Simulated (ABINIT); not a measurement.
# Quasiparticle gap of GaS (P6_3/mmc) in ABINIT, part 2 of 3

How does a plane-wave GW calculation on GaS (P6_3/mmc) run from the first input to the gap?

ABINIT 10.8.3; PBE and many-body steps on it, plane waves. Known limits of the many-body steps: not at the basis limit; no spin-orbit coupling; coarse k mesh.

So far. Step 2 (Ground state): The gap is indirect, with the least direct gap 0.06 eV higher.

## 3. Bands along the symmetry lines

Level of this step: DFT, PBE, plane waves, norm-conserving pseudopotentials (ABINIT).

The cheap functional maps the bands first; the places of the edges decide which points the dearer methods must see.

Contents of run.abi:

```
acell 3*1.0 Angstrom
rprim 
  3.585000000019 -0.000000000004 0.000000000000
  -1.792500000006 3.104701072586 0.000000000000
  0.000000000000 0.000000000000 15.500000000000
ntypat 2
znucl 31 16
natom 8
typat 1 1 1 1 2 2 2 2
xred 
  0.333333333333 0.666666666667 0.170000000000
  0.666666666667 0.333333333333 0.670000000000
  0.333333333333 0.666666666667 0.330000000000
  0.666666666667 0.333333333333 0.830000000000
  0.333333333333 0.666666666667 0.600000000000
  0.666666666667 0.333333333333 0.100000000000
  0.333333333333 0.666666666667 0.900000000000
  0.666666666667 0.333333333333 0.400000000000
pp_dirpath "pseudos"
pseudos "Ga.upf, S.upf"
ecut 45
iscf -2
irdden 1
kptopt 0
nkpt 39
kpt 
  0.00000000 0.00000000 0.00000000
  0.12500000 0.00000000 0.00000000
  0.25000000 0.00000000 0.00000000
  0.37500000 0.00000000 0.00000000
  0.50000000 0.00000000 0.00000000
  0.45833333 0.08333333 0.00000000
  0.41666666 0.16666666 0.00000000
  0.37500000 0.25000000 0.00000000
  0.33333333 0.33333333 0.00000000
  0.25000000 0.25000000 0.00000000
  0.16666666 0.16666666 0.00000000
  0.08333333 0.08333333 0.00000000
  0.00000000 0.00000000 0.00000000
  0.00000000 0.00000000 0.12500000
  0.00000000 0.00000000 0.25000000
  0.00000000 0.00000000 0.37500000
  0.00000000 0.00000000 0.50000000
  0.12500000 0.00000000 0.50000000
  0.25000000 0.00000000 0.50000000
  0.37500000 0.00000000 0.50000000
  0.50000000 0.00000000 0.50000000
  0.45833333 0.08333333 0.50000000
  0.41666666 0.16666666 0.50000000
  0.37500000 0.25000000 0.50000000
  0.33333333 0.33333333 0.50000000
  0.25000000 0.25000000 0.50000000
  0.16666666 0.16666666 0.50000000
  0.08333333 0.08333333 0.50000000
  0.00000000 0.00000000 0.50000000
  0.50000000 0.00000000 0.50000000
  0.50000000 0.00000000 0.37500000
  0.50000000 0.00000000 0.25000000
  0.50000000 0.00000000 0.12500000
  0.50000000 0.00000000 0.00000000
  0.33333333 0.33333333 0.50000000
  0.33333333 0.33333333 0.37500000
  0.33333333 0.33333333 0.25000000
  0.33333333 0.33333333 0.12500000
  0.33333333 0.33333333 0.00000000
istwfk *1
nband 61
nbdbuf 2
tolwfr 1e-08
nstep 40
prtwf 0
prtvol 0
indata_prefix "in"
outdata_prefix "out"
tmpdata_prefix "tmp"
```

The run is started by

```bash
> OMP_NUM_THREADS=1 mpirun -n 8 abinit run.abi > log
```

Numbers of over 12 decimals in the logs are rounded to 6 here.

The log of the run:

```text
.Version 10.8.3 of ABINIT. v10.8.2 released Aug 2026.

 Symmetries : space group P6_3/m m c (#194); Bravais hP (primitive hexag.)
[... echo of the input left out ...]
== DATASET  1 ==================================================================
-   mpi_nproc: 8, omp_nthreads: 1 (-1 if OMP is not activated)

--- !DatasetInfo
iteration_state: {dtset: 1, }
dimensions: {natom: 8, nkpt: 39, mband: 61, nsppol: 1, nspinor: 1, nspden: 1, mpw: 16842, }
cutoff_energies: {ecut:  45.0, pawecutdg:  -1.0, }
electrons: {nelect:   1.08000000E+02, charge:   0.00000000E+00, occopt:   1.00000000E+00, tsmear:   1.00000000E-02, }

 Real(R)+Recip(G) space primitive vectors, cartesian coordinates (Bohr,Bohr^-1):
 R(1)=  6.7746682  0.0000000  0.0000000  G(1)=  0.1476087  0.0852219  0.0000000
 R(2)= -3.3873341  5.8670347  0.0000000  G(2)=  0.0000000  0.1704439  0.0000000
 R(3)=  0.0000000  0.0000000 29.2907550  G(3)=  0.0000000  0.0000000  0.0341405
 Unit cell volume ucvol=  1.1642259E+03 bohr^3
 Angles (23,13,12)=  9.00000000E+01  9.00000000E+01  1.20000000E+02 degrees

 getcut: wavevector=  0.0000  0.0000  0.0000  ngfft=  45  45 180
         ecut(hartree)=     45.000   => boxcut(ratio)=   2.03503

--- Pseudopotential description ------------------------------------------------
- Ga Generated using ONCVPSP code by D. R. Hamann
- 31.00000  21.00000  171031                  znucl, zion, pspdat
12 -101130 2 -1 1902                          pspcod,pspxc,lmax,lloc,mmax
     nproj     2     2     2
  pspatm : epsatm=   21.85474337
         --- l  ekb(1:nproj) -->
             0    4.962806   -1.220223
             1   -5.679278   -1.350476
             2  -10.596651   -3.839775
 pspatm: atomic psp has been read  and splines computed

- S Generated using ONCVPSP code by D. R. Hamann
- 16.00000   6.00000  220131                  znucl, zion, pspdat
12 -101130 2 -1 1148                          pspcod,pspxc,lmax,lloc,mmax
     nproj     2     2     2
  pspatm : epsatm=    9.04179067
         --- l  ekb(1:nproj) -->
[...]
pspatm: atomic psp has been read  and splines computed

--------------------------------------------------------------------------------

================================================================================
 prteigrs : about to open file out_EIG
 Non-SCF case, kpt    1 (  0.00000  0.00000  0.00000), residuals and eigenvalues=
  2.59E-09  2.36E-09  7.29E-09  2.86E-09  3.11E-09  8.54E-09  2.56E-09  3.77E-09
  2.70E-09  4.06E-09  5.68E-09  3.84E-09  3.64E-09  3.52E-09  5.36E-09  5.10E-09
  8.19E-09  4.43E-09  4.33E-09  5.88E-09  6.68E-09  6.63E-09  7.26E-09  9.30E-09
[...]
6.57E-09  3.63E-09  8.62E-09  5.27E-05  6.33E-09
 -5.1197E+00 -5.1197E+00 -5.1196E+00 -5.1196E+00 -3.3070E+00 -3.3070E+00
 -3.3069E+00 -3.3069E+00 -3.3069E+00 -3.3069E+00 -3.3069E+00 -3.3069E+00
[...]
2.3165E-01  2.5095E-01  2.8265E-01  2.8265E-01  3.2276E-01  3.2276E-01
  3.2900E-01

--- !ResultsGS
iteration_state: {dtset: 1, }
comment   : Summary of ground state results
lattice_vectors:
- [  6.7746682,  -0.0000000,   0.0000000, ]
- [ -3.3873341,   5.8670347,   0.0000000, ]
- [  0.0000000,   0.0000000,  29.2907550, ]
lattice_lengths: [   6.77467,    6.77467,   29.29075, ]
lattice_angles: [ 90.000,  90.000, 120.000, ] # degrees, (23, 13, 12)
lattice_volume:   1.1642259E+03
convergence: {deltae:  0.000E+00, res2:  0.000E+00, residm:  9.969E-09, diffor:  0.000E+00, }
etotal    :  -1.03744581E+03
entropy   :   0.00000000E+00
fermie    :   1.66354560E-01
cartesian_stress_tensor: null
pressure_GPa: null
xred      :
- [  3.3333E-01,   6.6667E-01,   1.7000E-01, Ga]
- [  6.6667E-01,   3.3333E-01,   6.7000E-01, Ga]
- [  3.3333E-01,   6.6667E-01,   3.3000E-01, Ga]
- [  6.6667E-01,   3.3333E-01,   8.3000E-01, Ga]
- [  3.3333E-01,   6.6667E-01,   6.0000E-01,  S]
- [  6.6667E-01,   3.3333E-01,   1.0000E-01,  S]
- [  3.3333E-01,   6.6667E-01,   9.0000E-01,  S]
- [  6.6667E-01,   3.3333E-01,   4.0000E-01,  S]
cartesian_forces: null
force_length_stats: {min: null, max: null, mean: null, }

 Integrated electronic density in atomic spheres:
 ------------------------------------------------
 Atom  Sphere_radius  Integrated_density
[...]
================================================================================

 ----iterations are completed or convergence reached----

 Mean square residual over all n,k,spin=   54.367E-10; max=  99.694E-10
 reduced coordinates (array xred) for    8 atoms
[...]
0.333333333333      0.666666666667      0.900000000000
       0.666666666667      0.333333333333      0.400000000000

 cartesian coordinates (angstrom) at end:
    1      2.33e-12     2.069801     2.635000
    2      1.792500     1.034900    10.385000
    3      2.33e-12     2.069801     5.115000
[...]
7      2.33e-12     2.069801    13.950000
    8      1.792500     1.034900     6.200000
 length scales=  1.889726125908  1.889726125908  1.889726125908 bohr
              =  1.000000000000  1.000000000000  1.000000000000 angstroms
 prteigrs : about to open file out_EIG
 Eigenvalues (hartree) for nkpt=  39  k points:
 kpt#   1, nband= 61, wtk=  1.00000, kpt=  0.0000  0.0000  0.0000 (reduced coord)
[...]
kpt#   2, nband= 61, wtk=  1.00000, kpt=  0.1250  0.0000  0.0000 (reduced coord)
[...]
kpt#   3, nband= 61, wtk=  1.00000, kpt=  0.2500  0.0000  0.0000 (reduced coord)
[...]
kpt#  38, nband= 61, wtk=  1.00000, kpt=  0.3333  0.3333  0.1250 (reduced coord)
[...]
0.28202    0.28202    0.32361    0.32361    0.33071
 kpt#  39, nband= 61, wtk=  1.00000, kpt=  0.3333  0.3333  0.0000 (reduced coord)
[...]
-0.10157   -0.10157   -0.07147   -0.07147   -0.01693   -0.00985   -0.00406    0.00468
   0.05495    0.05495    0.07941    0.07941    0.09451    0.09451    0.23165    0.25095
   0.28265    0.28265    0.32276    0.32276    0.32900

== END DATASET(S) ==============================================================
================================================================================

 -outvars: echo values of variables after computation  --------
            nband          61
             nkpt          39
          spgroup         194
 [... the other variables as echoed above ...]

 Calculation completed.
```

Run time: 2.4 min. Hardware: 8 MPI ranks of AMD EPYC 9R45, shared host; peak memory 1.6 GiB; 19 min of CPU time.

This step gave:

```yaml
gap: 1.582 eV
k_of_the_valence_top: 0, 0, 0
k_of_the_conduction_bottom: 0.5, 0, 0
least_direct_gap: 1.644 eV
```

The gap is 1.582 eV, as in the run before at this level.

Electronic bands along the path, in eV, zero at the top of the highest filled band:

```csv
point,band 51,band 52,band 53,band 54,band 55,band 56,band 57,band 58
Γ,-1.45,-1.42,-1.42,0.00,1.64,2.35,2.84,3.05
halfway,-2.22,-2.06,-1.00,-0.59,2.36,2.76,2.79,2.88
M,-2.58,-2.37,-2.19,-1.64,1.58,1.68,2.07,2.36
halfway,-2.69,-2.24,-2.15,-1.64,2.26,2.28,2.47,3.08
K,-2.37,-2.37,-1.95,-1.95,1.78,2.30,3.16,3.16
halfway,-2.65,-2.31,-0.95,-0.77,2.96,3.12,3.20,3.34
Γ,-1.45,-1.42,-1.42,0.00,1.64,2.35,2.84,3.05
halfway,-1.43,-1.43,-1.22,-0.23,1.80,2.28,2.87,3.01
A,-1.45,-1.45,-0.73,-0.73,2.09,2.09,2.93,2.93
halfway,-2.11,-2.11,-0.74,-0.74,2.51,2.51,2.85,2.85
L,-2.58,-2.58,-1.91,-1.91,1.79,1.79,2.04,2.04
halfway,-2.43,-2.43,-1.85,-1.85,2.27,2.27,2.74,2.74
H,-2.55,-2.55,-1.84,-1.84,2.00,2.00,3.06,3.06
halfway,-2.71,-2.71,-0.82,-0.82,3.06,3.06,3.25,3.25
A,-1.45,-1.45,-0.73,-0.73,2.09,2.09,2.93,2.93
jump to L,-2.58,-2.58,-1.91,-1.91,1.79,1.79,2.04,2.04
halfway,-2.60,-2.43,-2.11,-1.72,1.62,1.80,1.98,2.27
M,-2.58,-2.37,-2.19,-1.64,1.58,1.68,2.07,2.36
jump to H,-2.55,-2.55,-1.84,-1.84,2.00,2.00,3.06,3.06
halfway,-2.46,-2.46,-1.89,-1.89,1.84,2.20,3.11,3.11
K,-2.37,-2.37,-1.95,-1.95,1.78,2.30,3.16,3.16
```

## 4. Empty states on the mesh, 3×3×1 mesh, 202 bands

The sums over transitions need many empty states on a uniform mesh; this step solves for them.

Contents of run.abi:

```
acell 3*1.0 Angstrom
rprim 
  3.585000000019 -0.000000000004 0.000000000000
  -1.792500000006 3.104701072586 0.000000000000
  0.000000000000 0.000000000000 15.500000000000
ntypat 2
znucl 31 16
natom 8
typat 1 1 1 1 2 2 2 2
xred 
  0.333333333333 0.666666666667 0.170000000000
  0.666666666667 0.333333333333 0.670000000000
  0.333333333333 0.666666666667 0.330000000000
  0.666666666667 0.333333333333 0.830000000000
  0.333333333333 0.666666666667 0.600000000000
  0.666666666667 0.333333333333 0.100000000000
  0.333333333333 0.666666666667 0.900000000000
  0.666666666667 0.333333333333 0.400000000000
pp_dirpath "pseudos"
pseudos "Ga.upf, S.upf"
ecut 45
ngkpt 3 3 1
nshiftk 1
shiftk 0 0 0
kptopt 1
chksymbreak 0
iscf -2
irdden 1
istwfk *1
nband 202
nbdbuf 18
tolwfr 1e-09
nstep 60
prtvol 0
indata_prefix "in"
outdata_prefix "out"
tmpdata_prefix "tmp"
```

The log of the run:

```text
.Version 10.8.3 of ABINIT. v10.8.2 released Aug 2026.

 Symmetries : space group P6_3/m m c (#194); Bravais hP (primitive hexag.)
[... echo of the input left out ...]
== DATASET  1 ==================================================================
-   mpi_nproc: 8, omp_nthreads: 1 (-1 if OMP is not activated)
-    --> not optimal distribution: autoparal keyword recommended in input file <--

--- !DatasetInfo
iteration_state: {dtset: 1, }
dimensions: {natom: 8, nkpt: 3, mband: 202, nsppol: 1, nspinor: 1, nspden: 1, mpw: 16842, }
cutoff_energies: {ecut:  45.0, pawecutdg:  -1.0, }
electrons: {nelect:   1.08000000E+02, charge:   0.00000000E+00, occopt:   1.00000000E+00, tsmear:   1.00000000E-02, }

 Real(R)+Recip(G) space primitive vectors, cartesian coordinates (Bohr,Bohr^-1):
 R(1)=  6.7746682  0.0000000  0.0000000  G(1)=  0.1476087  0.0852219  0.0000000
 R(2)= -3.3873341  5.8670347  0.0000000  G(2)=  0.0000000  0.1704439  0.0000000
 R(3)=  0.0000000  0.0000000 29.2907550  G(3)=  0.0000000  0.0000000  0.0341405
 Unit cell volume ucvol=  1.1642259E+03 bohr^3
 Angles (23,13,12)=  9.00000000E+01  9.00000000E+01  1.20000000E+02 degrees

 getcut: wavevector=  0.0000  0.0000  0.0000  ngfft=  45  45 180
         ecut(hartree)=     45.000   => boxcut(ratio)=   2.03503

--- Pseudopotential description ------------------------------------------------
- Ga Generated using ONCVPSP code by D. R. Hamann
- 31.00000  21.00000  171031                  znucl, zion, pspdat
12 -101130 2 -1 1902                          pspcod,pspxc,lmax,lloc,mmax
     nproj     2     2     2
  pspatm : epsatm=   21.85474337
         --- l  ekb(1:nproj) -->
             0    4.962806   -1.220223
             1   -5.679278   -1.350476
             2  -10.596651   -3.839775
 pspatm: atomic psp has been read  and splines computed

- S Generated using ONCVPSP code by D. R. Hamann
- 16.00000   6.00000  220131                  znucl, zion, pspdat
12 -101130 2 -1 1148                          pspcod,pspxc,lmax,lloc,mmax
     nproj     2     2     2
  pspatm : epsatm=    9.04179067
         --- l  ekb(1:nproj) -->
[...]
pspatm: atomic psp has been read  and splines computed

--------------------------------------------------------------------------------

================================================================================
 prteigrs : about to open file out_EIG
 Non-SCF case, kpt    1 (  0.00000  0.00000  0.00000), residuals and eigenvalues=
  9.41E-10  8.96E-10  2.20E-10  8.49E-10  6.81E-10  6.26E-10  5.01E-10  7.14E-10
  6.95E-10  4.88E-10  4.32E-10  5.83E-10  6.72E-10  8.76E-10  6.93E-10  9.48E-10
  2.89E-10  4.30E-10  5.60E-10  2.46E-10  1.88E-10  3.58E-10  3.26E-10  2.32E-10
[...]
2.17E-05  2.16E-04
 -5.1197E+00 -5.1197E+00 -5.1196E+00 -5.1196E+00 -3.3070E+00 -3.3070E+00
 -3.3069E+00 -3.3069E+00 -3.3069E+00 -3.3069E+00 -3.3069E+00 -3.3069E+00
 -3.3053E+00 -3.3053E+00 -3.3049E+00 -3.3048E+00 -3.8444E-01 -3.8441E-01
[...]
1.7655E+00  1.7655E+00  1.7752E+00  1.7752E+00  1.7916E+00  1.7930E+00
  1.7970E+00  1.7970E+00  1.7991E+00  1.7991E+00  1.8374E+00  1.8542E+00
  1.8544E+00  1.8666E+00  1.8868E+00  1.8871E+00
 prteigrs : prtvol=0 or 1, do not print more k-points.

--- !ResultsGS
iteration_state: {dtset: 1, }
comment   : Summary of ground state results
lattice_vectors:
- [  6.7746682,  -0.0000000,   0.0000000, ]
- [ -3.3873341,   5.8670347,   0.0000000, ]
- [  0.0000000,   0.0000000,  29.2907550, ]
lattice_lengths: [   6.77467,    6.77467,   29.29075, ]
lattice_angles: [ 90.000,  90.000, 120.000, ] # degrees, (23, 13, 12)
lattice_volume:   1.1642259E+03
convergence: {deltae:  0.000E+00, res2:  0.000E+00, residm:  9.957E-10, diffor:  0.000E+00, }
etotal    :  -1.03744581E+03
entropy   :   0.00000000E+00
fermie    :   1.66354560E-01
cartesian_stress_tensor: null
pressure_GPa: null
xred      :
- [  3.3333E-01,   6.6667E-01,   1.7000E-01, Ga]
- [  6.6667E-01,   3.3333E-01,   6.7000E-01, Ga]
- [  3.3333E-01,   6.6667E-01,   3.3000E-01, Ga]
- [  6.6667E-01,   3.3333E-01,   8.3000E-01, Ga]
- [  3.3333E-01,   6.6667E-01,   6.0000E-01,  S]
- [  6.6667E-01,   3.3333E-01,   1.0000E-01,  S]
- [  3.3333E-01,   6.6667E-01,   9.0000E-01,  S]
- [  6.6667E-01,   3.3333E-01,   4.0000E-01,  S]
cartesian_forces: null
force_length_stats: {min: null, max: null, mean: null, }

 Integrated electronic density in atomic spheres:
 ------------------------------------------------
 Atom  Sphere_radius  Integrated_density
[...]
================================================================================

 ----iterations are completed or convergence reached----

 Mean square residual over all n,k,spin=   50.953E-11; max=  99.566E-11
 reduced coordinates (array xred) for    8 atoms
[...]
0.333333333333      0.666666666667      0.900000000000
       0.666666666667      0.333333333333      0.400000000000

 cartesian coordinates (angstrom) at end:
    1      2.33e-12     2.069801     2.635000
    2      1.792500     1.034900    10.385000
[...]
7      2.33e-12     2.069801    13.950000
    8      1.792500     1.034900     6.200000
 length scales=  1.889726125908  1.889726125908  1.889726125908 bohr
              =  1.000000000000  1.000000000000  1.000000000000 angstroms
 prteigrs : about to open file out_EIG
 Eigenvalues (hartree) for nkpt=   3  k points:
 kpt#   1, nband=202, wtk=  0.11111, kpt=  0.0000  0.0000  0.0000 (reduced coord)
[...]
1.75090    1.75090    1.76553    1.76553    1.77523    1.77523    1.79155    1.79303
   1.79695    1.79695    1.79907    1.79907    1.83739    1.85419    1.85435    1.86656
   1.88682    1.88707
 prteigrs : prtvol=0 or 1, do not print more k-points.

== END DATASET(S) ==============================================================
================================================================================

 -outvars: echo values of variables after computation  --------
            nband         202
             nkpt           3
          spgroup         194
 [... the other variables as echoed above ...]

 Calculation completed.
```

It took 2.2 min on 8 MPI ranks; peak memory 1 GiB; 18 min of CPU time.

This step gave:

* gap: 1.644 eV
* k of the valence top: 0, 0, 0
* k of the conduction bottom: 0, 0, 0
* least direct gap: 1.644 eV
* k points computed: 3
* lowest point of the top converged band, above the valence top: 40.83 eV

On this mesh the gap is 1.644 eV. The earlier step found 1.582 eV, so this mesh misses an edge.

## 5. Screening, 3×3×1 mesh, 184 bands, screening to 108.8 eV

The RPA dielectric matrix is built and inverted for each q.

This step: RPA screening on PBE, plane waves, norm-conserving pseudopotentials.

run.abi: that of step 4 with these lines changed.

```diff
@@ -26,10 +26,11 @@
 chksymbreak 0
-iscf -2
-irdden 1
 istwfk *1
-nband 202
-nbdbuf 18
-tolwfr 1e-09
-nstep 60
-prtvol 0
+occopt 1
+irdwfk 1
+optdriver 3
+nband 184
+ecuteps 4
+inclvkb 2
+awtr 1
+symchi 1
 indata_prefix "in"
```

The log of the run:

```text
.Version 10.8.3 of ABINIT. v10.8.2 released Aug 2026.

 Symmetries : space group P6_3/m m c (#194); Bravais hP (primitive hexag.)
[... echo of the input left out ...]
== DATASET  1 ==================================================================
-   mpi_nproc: 8, omp_nthreads: 1 (-1 if OMP is not activated)

--- !DatasetInfo
iteration_state: {dtset: 1, }
dimensions: {natom: 8, nkpt: 3, mband: 184, nsppol: 1, nspinor: 1, nspden: 1, mpw: 16842, }
cutoff_energies: {ecut:  45.0, pawecutdg:  -1.0, }
electrons: {nelect:   1.08000000E+02, charge:   0.00000000E+00, occopt:   1.00000000E+00, tsmear:   1.00000000E-02, }

 SCREENING: Calculation of the susceptibility and dielectric matrices

 Based on a program developped by R.W. Godby, V. Olevano, G. Onida, and L. Reining.
 Incorporated in ABINIT by V. Olevano, G.-M. Rignanese, and M. Torrent.
.Using double precision arithmetic ; gwpc =  8

[... cell and pseudopotentials left out ...]
--------------------------------------------------------------------------------

 ==== K-mesh for the wavefunctions ====
 Number of points in the irreducible wedge :     3
[... list of points left out ...]
 Together with 24 symmetry operations and time-reversal symmetry
 yields     9 points in the full Brillouin Zone.

 ==== Q-mesh for the screening function ====
 Number of points in the irreducible wedge :     3
[... list of points left out ...]
 Together with 24 symmetry operations and time-reversal symmetry
 yields     9 points in the full Brillouin Zone.

 setmesh: FFT mesh size selected  =    24x   24x  120
          total number of points  =        69120

 vcoul_init : cutoff-mode = AUXILIARY_FUNCTION
 q-points for optical limit:   1
     1)      0.000010    0.000020    0.000030

- screening: taking advantage of time-reversal symmetry
- Maximum band index for partially occupied states nbvw = 54
- Remaining bands to be divided among processors   nbcw = 130
- Number of bands treated by each node ~16

 Number of electrons calculated from density =  108.0000; Expected =  108.0000
 average of density, n =  0.092766
 r_s =    1.3704
 omega_plasma =   29.3798 [eV]

 calculating chi0 at frequencies [eV] :
  1    0.000000E+00    0.000000E+00
  2    0.000000E+00    2.937980E+01

--------------------------------------------------------------------------------
  q-point number  1        q = ( 0.000000, 0.000000, 0.000000) [r.l.u.]
--------------------------------------------------------------------------------
[... chi0 elements left out ...]
 For q-point:  0.000010 0.000020 0.000030
  dielectric constant =   9.6358
  dielectric constant without local fields =  11.0381

  Average fulfillment of the sum rule on Im[epsilon] for q-point    1 :     34.93  [%]
[... wings left out ...]
  q-point number  2        q = ( 0.333333, 0.000000, 0.000000) [r.l.u.]
--------------------------------------------------------------------------------
[... chi0 elements left out ...]
  Average fulfillment of the sum rule on Im[epsilon] for q-point    2 :     32.89  [%]

 [... 1 further q-points ...]
```

The job ended after 51 s (8 MPI ranks; peak memory 4.3 GiB; 6.7 min of CPU time).

Numbers from this step:

```yaml
eps_infinity_with_local_fields_on_this_mesh_along_the_program_s_q_direction: 9.636
the_same_without_local_fields: 11.04
plasma_frequency: 29.38 eV
plane_waves_in_the_screening_matrix: 393
```

Local fields lower ε∞ by 13 %. On a Γ-centred mesh this coarse the value itself is usually too large, while a short band sum pulls it down.

(Continued in part 3 of 3.)

[Paths, hosts, dates, memory and timing lines, banners, echoed tables and standing remarks are left out of the program output.]

[Logs are printed without paths, hosts, clocks, repeated set-up lines and the standing remarks that a program may print on its own settings, such as how far it seeks lower states.]

[Runs of the session that timed out or met a known fault of the program may be left out.]

[Hosts, paths, dates, database ids (printed as entryN), source tags and the programs' standing remarks are cut or masked in the printed files.]

[G0W0 gaps are taken among the corrected bands and points alone; a level outside them can change the order at an edge.]

[Where the unnamed code stands beside ABINIT at settings called matched, ABINIT's density can come from a denser mesh and the files from another edition; pairs whose starting gaps differed by over 0.03 eV were left out, so agreement reads better than it is.]
